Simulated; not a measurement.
# B_i (void) (+1) in a 54-atom cell of ZnS (F-43m)

Wanted: the geometry of B_i (void) at charge +1 in ZnS (F-43m), and the states that it brings. We take a cell of 54 host atoms with 1 B put in.

Main program and level: unnamed code; plane-wave PAW DFT, r2SCAN; relaxation and single points of a defect supercell at fixed charge in a uniform background.

## (1) Set-up

The cell holds 55 atoms: 27 Zn, 27 S and 1 B. Cell: a = 11.435 Å, b = 11.435 Å, c = 11.435 Å, α = 60.0°, β = 60.0°, γ = 60.0°. It derives from ZnS (space group F-43m). Nearest the centre at fractional (0.083, 0.750, 0.750): B55 at 0.00 Å, Zn17 at 2.33 Å, Zn13 at 2.33 Å, Zn5 at 2.33 Å, Zn35 at 2.33 Å, S52 at 2.70 Å, S48 at 2.70 Å, S54 at 2.70 Å. The cell carries charge +1.

Screening for the image-charge correction: ε∞ = 6.09, ε0 = 9.21, computed on the host (DFPT, PBEsol, on the r2SCAN cell), and a cell off the functional's own equilibrium shifts the ionic part.

The cell's shortest repeat is 11.4 Å.

## (2) Geometry, r2SCAN

Random displacements of about 0.05 Å break the site symmetry at the start, so that the relaxation can reach a distorted minimum if there is one. Forces are taken at one point at (¼, ¼, ¼). The cell holds 1 electron fewer than the neutral one, with a uniform background that keeps it neutral on the whole.

File qp1.relax/input.yaml:

```yaml
crystal:
  lattice:
    - [0.0, 8.08548368, 8.08548368]
    - [8.08548368, 0.0, 8.08548368]
    - [8.08548368, 8.08548368, 0.0]
  atoms:
    - { symbol: Zn, position: [0.0, 0.0, 0.0] }
    - { symbol: S, position: [0.25, 0.25, 0.25] }
    - { symbol: Zn, position: [0.0, 0.0, 0.33333333] }
    - { symbol: S, position: [0.25, 0.25, 0.58333333] }
    - { symbol: Zn, position: [0.0, 0.0, 0.66666667] }
    - { symbol: S, position: [0.25, 0.25, 0.91666667] }
    - { symbol: Zn, position: [0.0, 0.33333333, 0.0] }
    - { symbol: S, position: [0.25, 0.58333333, 0.25] }
    - { symbol: Zn, position: [0.0, 0.33333333, 0.33333333] }
    - { symbol: S, position: [0.25, 0.58333333, 0.58333333] }
    - { symbol: Zn, position: [0.0, 0.33333333, 0.66666667] }
    - { symbol: S, position: [0.25, 0.58333333, 0.91666667] }
    - { symbol: Zn, position: [0.0, 0.66666667, 0.0] }
    - { symbol: S, position: [0.25, 0.91666667, 0.25] }
    - { symbol: Zn, position: [0.0, 0.66666667, 0.33333333] }
    - { symbol: S, position: [0.25, 0.91666667, 0.58333333] }
    - { symbol: Zn, position: [0.0, 0.66666667, 0.66666667] }
    - { symbol: S, position: [0.25, 0.91666667, 0.91666667] }
    - { symbol: Zn, position: [0.33333333, 0.0, 0.0] }
    - { symbol: S, position: [0.58333333, 0.25, 0.25] }
    - { symbol: Zn, position: [0.33333333, 0.0, 0.33333333] }
    - { symbol: S, position: [0.58333333, 0.25, 0.58333333] }
    - { symbol: Zn, position: [0.33333333, 0.0, 0.66666667] }
    - { symbol: S, position: [0.58333333, 0.25, 0.91666667] }
    - { symbol: Zn, position: [0.33333333, 0.33333333, 0.0] }
    - { symbol: S, position: [0.58333333, 0.58333333, 0.25] }
    - { symbol: Zn, position: [0.33333333, 0.33333333, 0.33333333] }
    - { symbol: S, position: [0.58333333, 0.58333333, 0.58333333] }
    - { symbol: Zn, position: [0.33333333, 0.33333333, 0.66666667] }
    - { symbol: S, position: [0.58333333, 0.58333333, 0.91666667] }
    - { symbol: Zn, position: [0.33333333, 0.66666667, 0.0] }
    - { symbol: S, position: [0.58333333, 0.91666667, 0.25] }
    - { symbol: Zn, position: [0.33333333, 0.66666667, 0.33333333] }
    - { symbol: S, position: [0.58333333, 0.91666667, 0.58333333] }
    - { symbol: Zn, position: [0.33333333, 0.66666667, 0.66666667] }
    - { symbol: S, position: [0.58333333, 0.91666667, 0.91666667] }
    - { symbol: Zn, position: [0.66666667, 0.0, 0.0] }
    - { symbol: S, position: [0.91666667, 0.25, 0.25] }
    - { symbol: Zn, position: [0.66666667, 0.0, 0.33333333] }
    - { symbol: S, position: [0.91666667, 0.25, 0.58333333] }
    - { symbol: Zn, position: [0.66666667, 0.0, 0.66666667] }
    - { symbol: S, position: [0.91666667, 0.25, 0.91666667] }
    - { symbol: Zn, position: [0.66666667, 0.33333333, 0.0] }
    - { symbol: S, position: [0.91666667, 0.58333333, 0.25] }
    - { symbol: Zn, position: [0.66666667, 0.33333333, 0.33333333] }
    - { symbol: S, position: [0.91666667, 0.58333333, 0.58333333] }
    - { symbol: Zn, position: [0.66666667, 0.33333333, 0.66666667] }
    - { symbol: S, position: [0.91666667, 0.58333333, 0.91666667] }
    - { symbol: Zn, position: [0.66666667, 0.66666667, 0.0] }
    - { symbol: S, position: [0.91666667, 0.91666667, 0.25] }
    - { symbol: Zn, position: [0.66666667, 0.66666667, 0.33333333] }
    - { symbol: S, position: [0.91666667, 0.91666667, 0.58333333] }
    - { symbol: Zn, position: [0.66666667, 0.66666667, 0.66666667] }
    - { symbol: S, position: [0.91666667, 0.91666667, 0.91666667] }
    - { symbol: B, position: [0.083333, 0.75, 0.75] }
  host:
    repeats: [3, 3, 3]
    atoms:
      - { symbol: Zn, position: [0.0, 0.0, 0.0] }
      - { symbol: S, position: [0.75, 0.75, 0.75] }
total_charge: 1
basis:
  ecutwfc: 500
  xc_grid: 2
hamiltonian:
  xc: r2scan
  pseudopotentials: { kind: paw, paw: { folder: soft_1 } }
kpoints:
  mp_grid: { grid: [1, 1, 1], shift: [0.25, 0.25, 0.25] }
scf:
  occupations: { method: fixed }
  max_iter: 100
output:
  forces: true
  charged_corrections:
    epsilon: 6.09
    static_epsilon: 9.21
    defect_position: [0.083333, 0.75, 0.75]
relax:
  f_tol: 0.02
  max_steps: 80
  random_displacement: { amplitude: 0.05, seed: 3402 }
checkpoint:
  write: "../qp1.relax.run"
  compress: false
  write_wavefunctions: true
  write_every: 100000
```

The run is started by

```sh
> dft run input.yaml --threads 4 --pin off --max-ram 15073MiB --backend cpu --events-out ev --progress --plain --runs-dir out
```

Numbers of over 12 decimals in the logs are rounded to 6 here.

Output:

```text
[... repeated set-up lines and file paths are left out, and long positions are rounded to six places ...]
Engine: dft, x86_64-unknown-linux-gnu
Pseudopotentials: kind: paw
Pseudopotential: Zn, paw, valence charge 12, recommended cutoff 500 eV (meta_gga), soft_1/Zn.paw
Pseudopotential: S, paw, valence charge 6, recommended cutoff 500 eV (meta_gga), soft_1/S.paw
Pseudopotential: B, paw, valence charge 3, recommended cutoff 500 eV (meta_gga), soft_1/B.paw
Functional definition: r2SCAN
  parameter k0 = 0.174
  parameter k1 = 0.065
  parameter a1 = 4.9479
  exchange = r2scan_x(k0 = k0, k1 = k1, a1 = a1)
  correlation = r2scan_c
Crystal: 55 atoms, lattice volume = 1057.178 Å³
Basis set: ecut = 500 eV, 26813 PW (Γ), exchange–correlation on 180×180×180 points (8 copies of the dense FFT grid, shifted against one another)
Bands: 299, of which v1, the nominal top of the filled ones, is band 244 counted from 1 (243 counted from 0)
Symmetry: 1 space group operations
k-points: 1
Non-local potential: Zn, projectors of the file, l = 0: 2, l = 1: 2, l = 2: 3, l = 3: 1
Non-local potential: S, projectors of the file, l = 0: 2, l = 1: 2, l = 2: 1
Non-local potential: B, projectors of the file, l = 0: 2, l = 1: 2, l = 2: 1
PAW form: soft (Blöchl's): semilocal exchange-correlation on the pseudo side does not see the compensation charge
PAW frozen core: Zn, regenerated for the run's functional (the file was generated under x = pbe(κ = 0.804, μ = 0.219515), c = pbe(β = 0.066725))
PAW frozen core: S, regenerated for the run's functional (the file was generated under x = pbe(κ = 0.804, μ = 0.219515), c = pbe(β = 0.066725))
PAW frozen core: B, regenerated for the run's functional (the file was generated under x = pbe(κ = 0.804, μ = 0.219515), c = pbe(β = 0.066725))
PAW one-centre angular grid: Zn, 590 points (default); XC on 160 Gauss nodes
PAW one-centre angular grid: S, 302 points (default); XC on 160 Gauss nodes
PAW one-centre angular grid: B, 302 points (default); XC on 223 of its mesh's 2233 points in the sphere
Initial density: superposition of atomic densities (chi_scale 0.1, normalization cell, long waves kept (reshape's long-wave potential 0.03 eV rms))
Initial wavefunctions: pseudopotential atomic-orbital guess
Functional: x = r2scan, c = r2scan; τ floored in thin density (d = 2e-4 eV/Å³)
SCF iter   1: F=—  HF=-114461.101834 eV  |F-HF|=—  |Δ(HF+E_count)|=         —  Δρ=6.10e-2  dr2=2.10e1  dr2_τ=3.97e-1  ethr=3.10e-3  ⟨swp⟩=5.0  Hψ=1089  notcnv=0  defer=52
preconditioner: auto → Resta (q_TF=auto, 2.398 Å⁻¹)  ε∞=5.5  [insulator: Δε(μ)=2.531 eV  Ē_g=11.944 eV  n_scr=258 (ndim 8)  ℏωp=25.2 eV  f_vac=0.000  ε∞_Penn≈5.5]
SCF iter   2: F=—  HF=-114457.982045 eV  |F-HF|=—  |Δ(HF+E_count)|=    3.12e0  Δρ=1.86e-2  dr2=3.10e0  dr2_τ=5.23e-2  ethr=3.10e-3  ⟨swp⟩=2.0  Hψ=545  notcnv=0  defer=52
SCF iter   3: F=—  HF=-114457.980037 eV  |F-HF|=—  |Δ(HF+E_count)|=   2.01e-3  Δρ=1.36e-2  dr2=1.43e0  dr2_τ=1.24e-2  ethr=6.35e-4  ⟨swp⟩=2.0  Hψ=545  notcnv=0  defer=52
SCF iter   4: F=—  HF=-114457.993622 eV  |F-HF|=—  |Δ(HF+E_count)|=   1.36e-2  Δρ=4.50e-3  dr2=1.33e-1  dr2_τ=1.30e-3  ethr=2.92e-4  ⟨swp⟩=2.0  Hψ=466  notcnv=0  defer=53
SCF iter   5: F=—  HF=-114458.027069 eV  |F-HF|=—  |Δ(HF+E_count)|=   3.34e-2  Δρ=2.27e-3  dr2=2.80e-2  dr2_τ=4.92e-4  ethr=2.72e-5  ⟨swp⟩=3.0  Hψ=547  notcnv=0  defer=53
SCF iter   6: F=—  HF=-114458.016517 eV  |F-HF|=—  |Δ(HF+E_count)|=   1.06e-2  Δρ=8.81e-4  dr2=4.05e-3  dr2_τ=6.21e-5  ethr=5.75e-6  ⟨swp⟩=3.0  Hψ=468  notcnv=0  defer=53
SCF iter   7: F=—  HF=-114458.018334 eV  |F-HF|=—  |Δ(HF+E_count)|=   1.82e-3  Δρ=2.05e-4  dr2=4.26e-4  dr2_τ=8.25e-6  ethr=8.30e-7  ⟨swp⟩=2.0  Hψ=404  notcnv=0  defer=53
SCF iter   8: F=—  HF=-114458.018580 eV  |F-HF|=—  |Δ(HF+E_count)|=   2.46e-4  Δρ=5.76e-5  dr2=2.42e-5  dr2_τ=4.93e-7  ethr=8.73e-8  ⟨swp⟩=2.0  Hψ=492  notcnv=0  defer=53
SCF iter   9: F=—  HF=-114458.018600 eV  |F-HF|=—  |Δ(HF+E_count)|=   1.93e-5  Δρ=5.81e-5  dr2=1.82e-5  dr2_τ=1.77e-7  ethr=2.05e-9  ⟨swp⟩=6.0  Hψ=1260  notcnv=0
SCF iter  10: F=-114458.018590 eV  HF=-114458.018591 eV  |F-HF|=2.49e-7  |Δ(HF+E_count)|=   8.80e-6  Δρ=9.18e-6  dr2=6.94e-7  dr2_τ=2.60e-8  ethr=2.05e-9  ⟨swp⟩=3.0  Hψ=1150  notcnv=0
SCF 1 converged in 10 iterations: F = -114458.018590 eV  dr2 = 6.94e-7
  greatest PAW one-centre occupation: 0.984 electrons in one spin orbital (limit 2), on the Zn atom at site 16 (counted from 0), in its partial waves of l = 2
relax step   1: F+E_penalty+E_count = -114458.01859049 eV  Δ(F+E_penalty+E_count) = +0.000e0 eV  max|allowed force component| = 7.536e-1 eV/Å  Δτ_max = 0.0000 Å  (10 SCF iters, dr2 threshold 1.00e-5 eV, accepted)
[... the SCF cycles and remarks between the steps are left out from here to the last step ...]
relax step   2: F+E_penalty+E_count = -114458.56906047 eV  Δ(F+E_penalty+E_count) = -5.505e-1 eV  max|allowed force component| = 3.839e-1 eV/Å  Δτ_max = 0.0466 Å  (6 SCF iters, dr2 threshold 3.55e-5 eV, accepted)
relax step   3: F+E_penalty+E_count = -114458.79732619 eV  Δ(F+E_penalty+E_count) = -2.283e-1 eV  max|allowed force component| = 2.241e-1 eV/Å  Δτ_max = 0.2000 Å  (7 SCF iters, dr2 threshold 9.21e-6 eV, accepted)
relax step   4: F+E_penalty+E_count = -114458.83321000 eV  Δ(F+E_penalty+E_count) = -3.588e-2 eV  max|allowed force component| = 2.358e-1 eV/Å  Δτ_max = 0.0639 Å  (6 SCF iters, dr2 threshold 1.30e-5 eV, accepted)
relax step   5: F+E_penalty+E_count = -114458.95061377 eV  Δ(F+E_penalty+E_count) = -1.174e-1 eV  max|allowed force component| = 2.942e-1 eV/Å  Δτ_max = 0.1970 Å  (7 SCF iters, dr2 threshold 1.89e-5 eV, accepted)
relax step   6: F+E_penalty+E_count = -114459.02909731 eV  Δ(F+E_penalty+E_count) = -7.848e-2 eV  max|allowed force component| = 1.046e0 eV/Å  Δτ_max = 0.1954 Å  (6 SCF iters, dr2 threshold 8.66e-5 eV, accepted)
relax step   7: F+E_penalty+E_count = -114459.13798308 eV  Δ(F+E_penalty+E_count) = -1.089e-1 eV  max|allowed force component| = 2.074e-1 eV/Å  Δτ_max = 0.0654 Å  (6 SCF iters, dr2 threshold 1.00e-4 eV, accepted)
relax step   8: F+E_penalty+E_count = -114459.20701693 eV  Δ(F+E_penalty+E_count) = -6.903e-2 eV  max|allowed force component| = 1.555e-1 eV/Å  Δτ_max = 0.1275 Å  (8 SCF iters, dr2 threshold 2.69e-6 eV, accepted)
relax step   9: F+E_penalty+E_count = -114459.20926285 eV  Δ(F+E_penalty+E_count) = -2.246e-3 eV  max|allowed force component| = 4.195e-1 eV/Å  Δτ_max = 0.1870 Å  (9 SCF iters, dr2 threshold 1.51e-6 eV, accepted)
relax step  10: F+E_penalty+E_count = -114459.22941889 eV  Δ(F+E_penalty+E_count) = -2.016e-2 eV  max|allowed force component| = 1.809e-1 eV/Å  Δτ_max = 0.1247 Å  (6 SCF iters, dr2 threshold 9.89e-5 eV, accepted)
relax step  11: F+E_penalty+E_count = -114459.24903392 eV  Δ(F+E_penalty+E_count) = -1.962e-2 eV  max|allowed force component| = 1.354e-1 eV/Å  Δτ_max = 0.0643 Å  (6 SCF iters, dr2 threshold 6.09e-6 eV, accepted)
relax step  12: F+E_penalty+E_count = -114459.26000418 eV  Δ(F+E_penalty+E_count) = -1.097e-2 eV  max|allowed force component| = 1.042e-1 eV/Å  Δτ_max = 0.0910 Å  (7 SCF iters, dr2 threshold 3.41e-6 eV, accepted)
relax step  13: F+E_penalty+E_count = -114459.26710161 eV  Δ(F+E_penalty+E_count) = -7.097e-3 eV  max|allowed force component| = 1.054e-1 eV/Å  Δτ_max = 0.1720 Å  (7 SCF iters, dr2 threshold 6.09e-6 eV, accepted)
relax step  14: F+E_penalty+E_count = -114459.27433859 eV  Δ(F+E_penalty+E_count) = -7.237e-3 eV  max|allowed force component| = 3.302e-2 eV/Å  Δτ_max = 0.0844 Å  (6 SCF iters, dr2 threshold 6.59e-6 eV, accepted)
relax step  15: F+E_penalty+E_count = -114459.27683503 eV  Δ(F+E_penalty+E_count) = -2.496e-3 eV  max|allowed force component| = 2.483e-2 eV/Å  Δτ_max = 0.0696 Å  (9 SCF iters, accepted)
relax step  16: F+E_penalty+E_count = -114459.27766574 eV  Δ(F+E_penalty+E_count) = -8.307e-4 eV  max|allowed force component| = 2.361e-2 eV/Å  Δτ_max = 0.0258 Å  (7 SCF iters, accepted)
relax step  17: F+E_penalty+E_count = -114459.27851363 eV  Δ(F+E_penalty+E_count) = -8.479e-4 eV  max|allowed force component| = 2.983e-2 eV/Å  Δτ_max = 0.0242 Å  (7 SCF iters, accepted)
relax step  18: F+E_penalty+E_count = -114459.27885116 eV  Δ(F+E_penalty+E_count) = -3.375e-4 eV  max|allowed force component| = 4.668e-2 eV/Å  Δτ_max = 0.0839 Å  (7 SCF iters, dr2 threshold 8.05e-7 eV, accepted)
relax step  19: F+E_penalty+E_count = -114459.28001473 eV  Δ(F+E_penalty+E_count) = -1.164e-3 eV  max|allowed force component| = 1.483e-2 eV/Å  Δτ_max = 0.0426 Å  (6 SCF iters, dr2 threshold 2.18e-6 eV, accepted)
iter 1 solved again at ethr=9.42e-11 eV; its pass at ethr=3.10e-3 eV (dr2=4.59e-7 eV) is discarded
SCF iter   1: F=—  HF=-114459.280015 eV  |F-HF|=—  |Δ(HF+E_count)|=         —  Δρ=5.10e-6  dr2=4.59e-7  dr2_τ=1.49e-8  ethr=9.42e-11  ⟨swp⟩=1.0  Hψ=755  notcnv=0  defer=52
SCF iter   2: F=—  HF=-114459.280015 eV  |F-HF|=—  |Δ(HF+E_count)|=   4.51e-8  Δρ=3.48e-6  dr2=2.11e-7  dr2_τ=1.68e-9  ethr=9.41e-11  ⟨swp⟩=2.0  Hψ=464  notcnv=0  defer=52
SCF iter   3: F=-114459.280015 eV  HF=-114459.280015 eV  |F-HF|=7.79e-8  |Δ(HF+E_count)|=   7.56e-8  Δρ=2.95e-6  dr2=5.39e-8  dr2_τ=7.63e-10  ethr=2.05e-11  ⟨swp⟩=5.0  Hψ=1252  notcnv=0
SCF 20 converged in 3 iterations: F = -114459.280015 eV  dr2 = 5.39e-8
relax step  20: F+E_penalty+E_count = -114459.28001480 eV  Δ(F+E_penalty+E_count) = -6.758e-8 eV  max|allowed force component| = 1.484e-2 eV/Å  Δτ_max = 0.0000 Å  (3 SCF iters, accepted)
NSCF: frozen V_eff on 1 k-points
the band table was solved once a step of the walk had ended and its energy, with any forces and stress, was formed, with the checks that follow a solve (1363 applications of the Hamiltonian). They found nothing against the state; [...]
iter 1 solved again at ethr=1.11e-11 eV; its pass at ethr=3.10e-3 eV (dr2=5.44e-8 eV) is discarded
SCF iter   1: F=—  HF=-114459.280015 eV  |F-HF|=—  |Δ(HF+E_count)|=         —  Δρ=2.95e-6  dr2=5.39e-8  dr2_τ=7.62e-10  ethr=1.11e-11  ⟨swp⟩=1.0  Hψ=830  notcnv=0
SCF iter   2: F=-114459.280015 eV  HF=-114459.280015 eV  |F-HF|=9.11e-9  |Δ(HF+E_count)|=   1.94e-8  Δρ=1.11e-6  dr2=1.19e-8  dr2_τ=2.80e-10  ethr=1.10e-11  ⟨swp⟩=5.0  Hψ=1020  notcnv=0
SCF 21 converged in 2 iterations: F = -114459.280015 eV  dr2 = 1.19e-8
NSCF: frozen V_eff on 1 k-points
the band table was solved once a step of the walk had ended and its energy, with any forces and stress, was formed, with the checks that follow a solve (917 applications of the Hamiltonian). They found nothing against the state; [...]
SCF converged after 2 iterations
Free energy (F): -114459.280015 eV
Harris-Foulkes:  -114459.280015 eV  (|F-HF|=9.11e-9)
Internal energy: -114459.280015 eV  (E = F + TS)
E sigma→0 (E₀):  -114459.280015 eV
Fermi energy:    5.787357 eV
--- Per-component energies (eV) ---
  E_band       = 0.972599
  E_kinetic    = 6844.217490
  E_local      = -61353.335394  (includes V_loc(G=0)·N_el)
  E_nonlocal   = 23247.180539
  E_hartree    = 23476.235211
  E_xc         = -4180.806785
  E_vxc        = -3823.200349  (∫ρ·V_xc dr)
  E_paw        = -68477.701514  (= ΣΔE_a)
  E_vpaw       = -12051.645224  (= ΣTr[D̂ρ^β])
  E_aug_tail   = 0.001940  (compensation charges beyond the density's cutoff)
  E_vtau       = 185.274422  (kinetic-family band-sum trace: ∫τ·v_τ [+ j·A + Jᵃ·Aᵃ] dr)
  E_ewald      = -34007.158703
  E_core_change = -7.912799  (= ΣΔE_core)
  E_smearing   = -0.000000  (= −TS)
  E_closure    = 0.000000  (closes the sum)
  E_deformation_potential = 12.044097  (in the stress; not in F)
  Σ components = -114459.280015   (vs F -114459.280015, Δ=0.00e0)
--- Forces (eV/Å), atoms counted from 1 ---
  atom   1  Zn    -0.00014585    -0.00541270     0.00352500
  atom   2  S      0.00391189     0.00225038    -0.00100431
  [... 2 atoms left out ...]
  atom   5  Zn    -0.00488610     0.01053111    -0.00902261
  [... 4 atoms left out ...]
  atom  10  S     -0.00484240    -0.00109642    -0.00501934
  [... 2 atoms left out ...]
  atom  13  Zn    -0.00074547     0.00055845     0.00319676
  [... 2 atoms left out ...]
  atom  16  S      0.00530901    -0.00396884    -0.00078814
  atom  17  Zn     0.00423412     0.00759712     0.00393219
  [... 17 atoms left out ...]
  atom  35  Zn     0.00112762     0.00115198     0.00208942
  [... 12 atoms left out ...]
  atom  48  S     -0.00417553     0.00024886    -0.00369714
  [... 3 atoms left out ...]
  atom  52  S      0.00435232     0.01345893     0.00419584
  [... 1 atom left out ...]
  atom  54  S     -0.00333773    -0.00481255     0.00677270
  atom  55  B      0.00218563    -0.01484182    -0.00096239
  max |Σ_I F_I| component: 3.11e-4 eV/Å
--- Charged-cell corrections in eV (Makov–Payne, q = +1.000 e, ε = 9.210) ---
  F (periodic)     = -114459.280015  (uncorrected; the corrections below are reported, never added to it)
  E_corr1          = +0.221642  (monopole, q²α_M/2εL)
  F Makov-Payne    = -114459.058373  (F + E_corr1; no measured alignment; for a localised charge, not one spread in a band: unchecked)
  no potential alignment in this run, which stands beside a crystal: run the host's input off dft write-host-input, and read the two finished runs by dft place-levels (neither reads a slab, a wire or a sheet, whose cell leaves a vacuum)
--- Band table (eV) ---
  k-point 0: bands = ["-8.7790", "-7.9277", "-7.5928", "-7.4582", [... 291 left out ...] "12.8472", "12.9007", "12.9930", "13.0012"]
--- Relaxed structure (20 steps of the walk, 20 accepted, 0 SCFs on fresh bases) ---
  F+E_penalty+E_count = -114459.28001480 eV   max|allowed force component| = 1.484e-2 eV/Å
  atoms:
    - { symbol: Zn, position: [-0.006778, 0.006661, 0.005284] }
    - { symbol: S, position: [0.246733, 0.258577, 0.244481] }
    [... 2 atoms left out ...]
    - { symbol: Zn, position: [0.026424, -0.067415, 0.692274] }
    [... 4 atoms left out ...]
    - { symbol: S, position: [0.251385, 0.584640, 0.575785] }
    [... 2 atoms left out ...]
    - { symbol: Zn, position: [-0.053319, 0.682768, 0.023712] }
    [... 2 atoms left out ...]
    - { symbol: S, position: [0.266017, 0.925351, 0.565838] }
    - { symbol: Zn, position: [-0.002376, 0.667465, 0.663562] }
    [... 17 atoms left out ...]
    - { symbol: Zn, position: [0.357492, 0.682874, 0.612679] }
    [... 12 atoms left out ...]
    - { symbol: S, position: [0.909840, 0.584701, 0.917355] }
    [... 3 atoms left out ...]
    - { symbol: S, position: [0.916713, 0.914641, 0.582608] }
    [... 1 atom left out ...]
    - { symbol: S, position: [0.899938, 0.925252, 0.931974] }
    - { symbol: B, position: [0.141914, 0.703566, 0.807888] }
```

It took 25 min on 4 threads of AMD EPYC 7571, shared host; peak memory 3 GiB; 88 min of CPU time.

(Continued in part 2 of 2.)

[Logs are printed without paths, hosts, clocks, repeated set-up lines and the standing remarks that a program may print on its own settings, such as how far it seeks lower states.]

[Hosts, paths, dates, database ids (printed as entryN), source tags and the programs' standing remarks are cut or masked in the printed files.]

[A defect's name tells the site on which it was built; relaxed atoms can leave that site.]

[For some hosts the program warned that the k-mesh of the response run may be too coarse for force constants and the static dielectric constant; such warnings are not shown here.]
